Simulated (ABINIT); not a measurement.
## A GW run on Al2O3 (R-3) in ABINIT, with inputs changed

Aim: change inputs of a GW run on Al2O3 (R-3) and see what moves.

Main program and level: ABINIT 10.8.3; LDA and many-body steps on it, plane waves.

Report form: the programs' logs are mostly left out.

### 1. The starting structure

The structure is trigonal, space group R-3 (No. 148). Conventional cell: a = 4.798 Å, b = 4.798 Å, c = 13.388 Å, α = 90.00°, β = 90.00°, γ = 120.00°. Nearest to Al lie 6 O at 1.91 Å. Nearest to Al lie 6 O at 1.92 Å. Nearest to Al lie 6 O at 1.83 to 2.00 Å. Nearest to O lie 4 Al at 1.83 to 2.00 Å. Farther neighbours and most contacts between anions are not listed.

The cell and positions are those that the Materials Project relaxed with its own functionals (PBE, PBE+U or r2SCAN), kept fixed. This is not the form that Al2O3 usually takes at ambient conditions.

### 2. Screening, 2×2×2 mesh, 91 bands, screening to 122.5 eV

This step: ABINIT 10.8.3; RPA screening on LDA, plane waves, norm-conserving pseudopotentials.

The RPA dielectric matrix is built and inverted for each q.

The input, run.abi:

```
acell 3*1.0 Angstrom
rprim 
  2.398800013908 1.384947833785 4.462708699993
  -2.398800013908 1.384947833785 4.462708699993
  0.000000000000 -2.769895667501 4.462708700014
ntypat 2
znucl 13 8
natom 10
typat 1 1 1 1 2 2 2 2 2 2
xred 
  0.000000000000 0.000000000000 0.000000000000
  0.500000000000 0.500000000000 0.500000000000
  0.693198150000 0.693198150000 0.693198150000
  0.306801850000 0.306801850000 0.306801850000
  0.396037710000 0.107972520000 0.720361470000
  0.892027480000 0.279638530000 0.603962290000
  0.279638530000 0.603962290000 0.892027480000
  0.720361470000 0.396037710000 0.107972520000
  0.107972520000 0.720361470000 0.396037710000
  0.603962290000 0.892027480000 0.279638530000
pp_dirpath "pseudos"
pseudos "Al.upf, O.upf"
ecut 36
ngkpt 2 2 2
nshiftk 1
shiftk 0 0 0
kptopt 1
chksymbreak 0
istwfk *1
occopt 1
irdwfk 1
optdriver 3
nband 91
ecuteps 4.5
inclvkb 2
awtr 1
symchi 1
indata_prefix "in"
outdata_prefix "out"
tmpdata_prefix "tmp"
```

On the command line:

```bash
OMP_NUM_THREADS=1 mpirun -n 4 abinit run.abi > log
```

The job ended after 42 s (4 MPI ranks of Arm Neoverse N1, shared host; peak memory 1.2 GiB; 2.8 min of CPU time).

This step gave:

- ε∞ with local fields, on this mesh, along the program's q direction: 3.026
- the same without local fields: 3.265
- plasma frequency: 27.28 eV
- plane waves in the screening matrix: 285

Local fields lower ε∞ by 7 %. On a Γ-centred mesh this coarse the value itself is usually too large, while a short band sum pulls it down.

### 3. Base

The self-energy is evaluated for the states that the input lists, and the levels follow from it, in one-shot runs by the linearised quasiparticle equation.

This step: G0W0 on LDA, plane waves, norm-conserving pseudopotentials.

run.abi: that of step 2 with these lines changed.

```diff
@@ -31,8 +31,15 @@
 irdwfk 1
-optdriver 3
+optdriver 4
 nband 91
+gwcalctyp 0
+ecutsigx 36
+symsigma 1
+nkptgw 1
+kptgw 
+  0.0000000000 0.0000000000 0.0000000000
+bdgw 
+  23 26
 ecuteps 4.5
-inclvkb 2
-awtr 1
-symchi 1
+irdscr 1
+ppmodel 1
 indata_prefix "in"
```

Run time: 6.5 s. Hardware: 4 MPI ranks; peak memory 0.78 GiB.

Numbers from this step:

```yaml
g0w0_gap_on_the_points_computed: 8.476 eV
starting_gap_on_the_mesh: 6.045 eV
k_of_the_valence_top: 0, 0, 0
k_of_the_conduction_bottom: 0, 0, 0
z_at_the_valence_top: 0.82
z_at_the_conduction_bottom: 0.859
least_direct_g0w0_gap_on_the_computed_points: 8.476 eV
```

The gap on the mesh goes from 6.04 eV to 8.48 eV, a correction of +2.43 eV.

### 4. Coulomb singularity

run.abi: that of step 3 with these lines changed.

```diff
@@ -44,2 +44,3 @@
 ppmodel 1
+gw_icutcoul 7
 indata_prefix "in"
```

Run time: 6.4 s. Hardware: 4 MPI ranks; peak memory 0.78 GiB.

This step gave:

- G0W0 gap on the points computed: 8.599 eV
- starting gap on the mesh: 6.045 eV
- k of the valence top: 0, 0, 0
- k of the conduction bottom: 0, 0, 0
- Z at the valence top: 0.816
- Z at the conduction bottom: 0.854
- least direct G0W0 gap on the computed points: 8.599 eV

Against G0W0 in ABINIT (2×2×2 mesh, 91 bands, screening to 122.5 eV, Godby-Needs plasmon pole), the gap moves by +0.123 eV.

### 5. Side by side

Times are wall times on 4 MPI ranks of Arm Neoverse N1, shared host, good to a factor of about two. A run's time includes the screening step that it read.

| run | mesh | bands | screening cutoff (eV) | DFT gap (eV) | gap on the mesh (eV) | direct (eV) | ε∞ used | time |
| --- | --- | --- | --- | --- | --- | --- | --- | --- |
| base | 2×2×2 | 91 | 122.5 | 6.045 | 8.476 | 8.476 | 3.03 | 49 s |
| Coulomb singularity | 2×2×2 | 91 | 122.5 | 6.045 | 8.599 | 8.599 | 3.03 | 49 s |

### 6. Results

| Quantity | Value |
| --- | --- |
| base | 8.476 eV |
| Coulomb singularity | 8.599 eV |
| known limits | not at the basis limit; coarse k mesh |

In words: Coulomb singularity: +0.123 eV against base (keys changed: gw_icutcoul). Bands and cutoff are finite, so the gap is not at the basis limit. The miss can reach some tenths of an eV and take either sign; the mesh is an error of its own. In the G0W0 runs levels were corrected at 1 k point alone, so a gap called «on the mesh» is the least over those, and an edge elsewhere would be missed. The 2×2×2 mesh is coarse for this cell, which bears on the long-range parts of exchange and screening.

[Paths, hosts, dates, memory and timing lines, banners, echoed tables and standing remarks are left out of the program output.]

[Logs are printed without paths, hosts, clocks, repeated set-up lines and the standing remarks that a program may print on its own settings, such as how far it seeks lower states.]

[Runs of the session that timed out or met a known fault of the program may be left out.]

[Hosts, paths, dates, database ids (printed as entryN), source tags and the programs' standing remarks are cut or masked in the printed files.]

[G0W0 gaps are taken among the corrected bands and points alone; a level outside them can change the order at an edge.]

[Where the unnamed code stands beside ABINIT at settings called matched, ABINIT's density can come from a denser mesh and the files from another edition; pairs whose starting gaps differed by over 0.03 eV were left out, so agreement reads better than it is.]
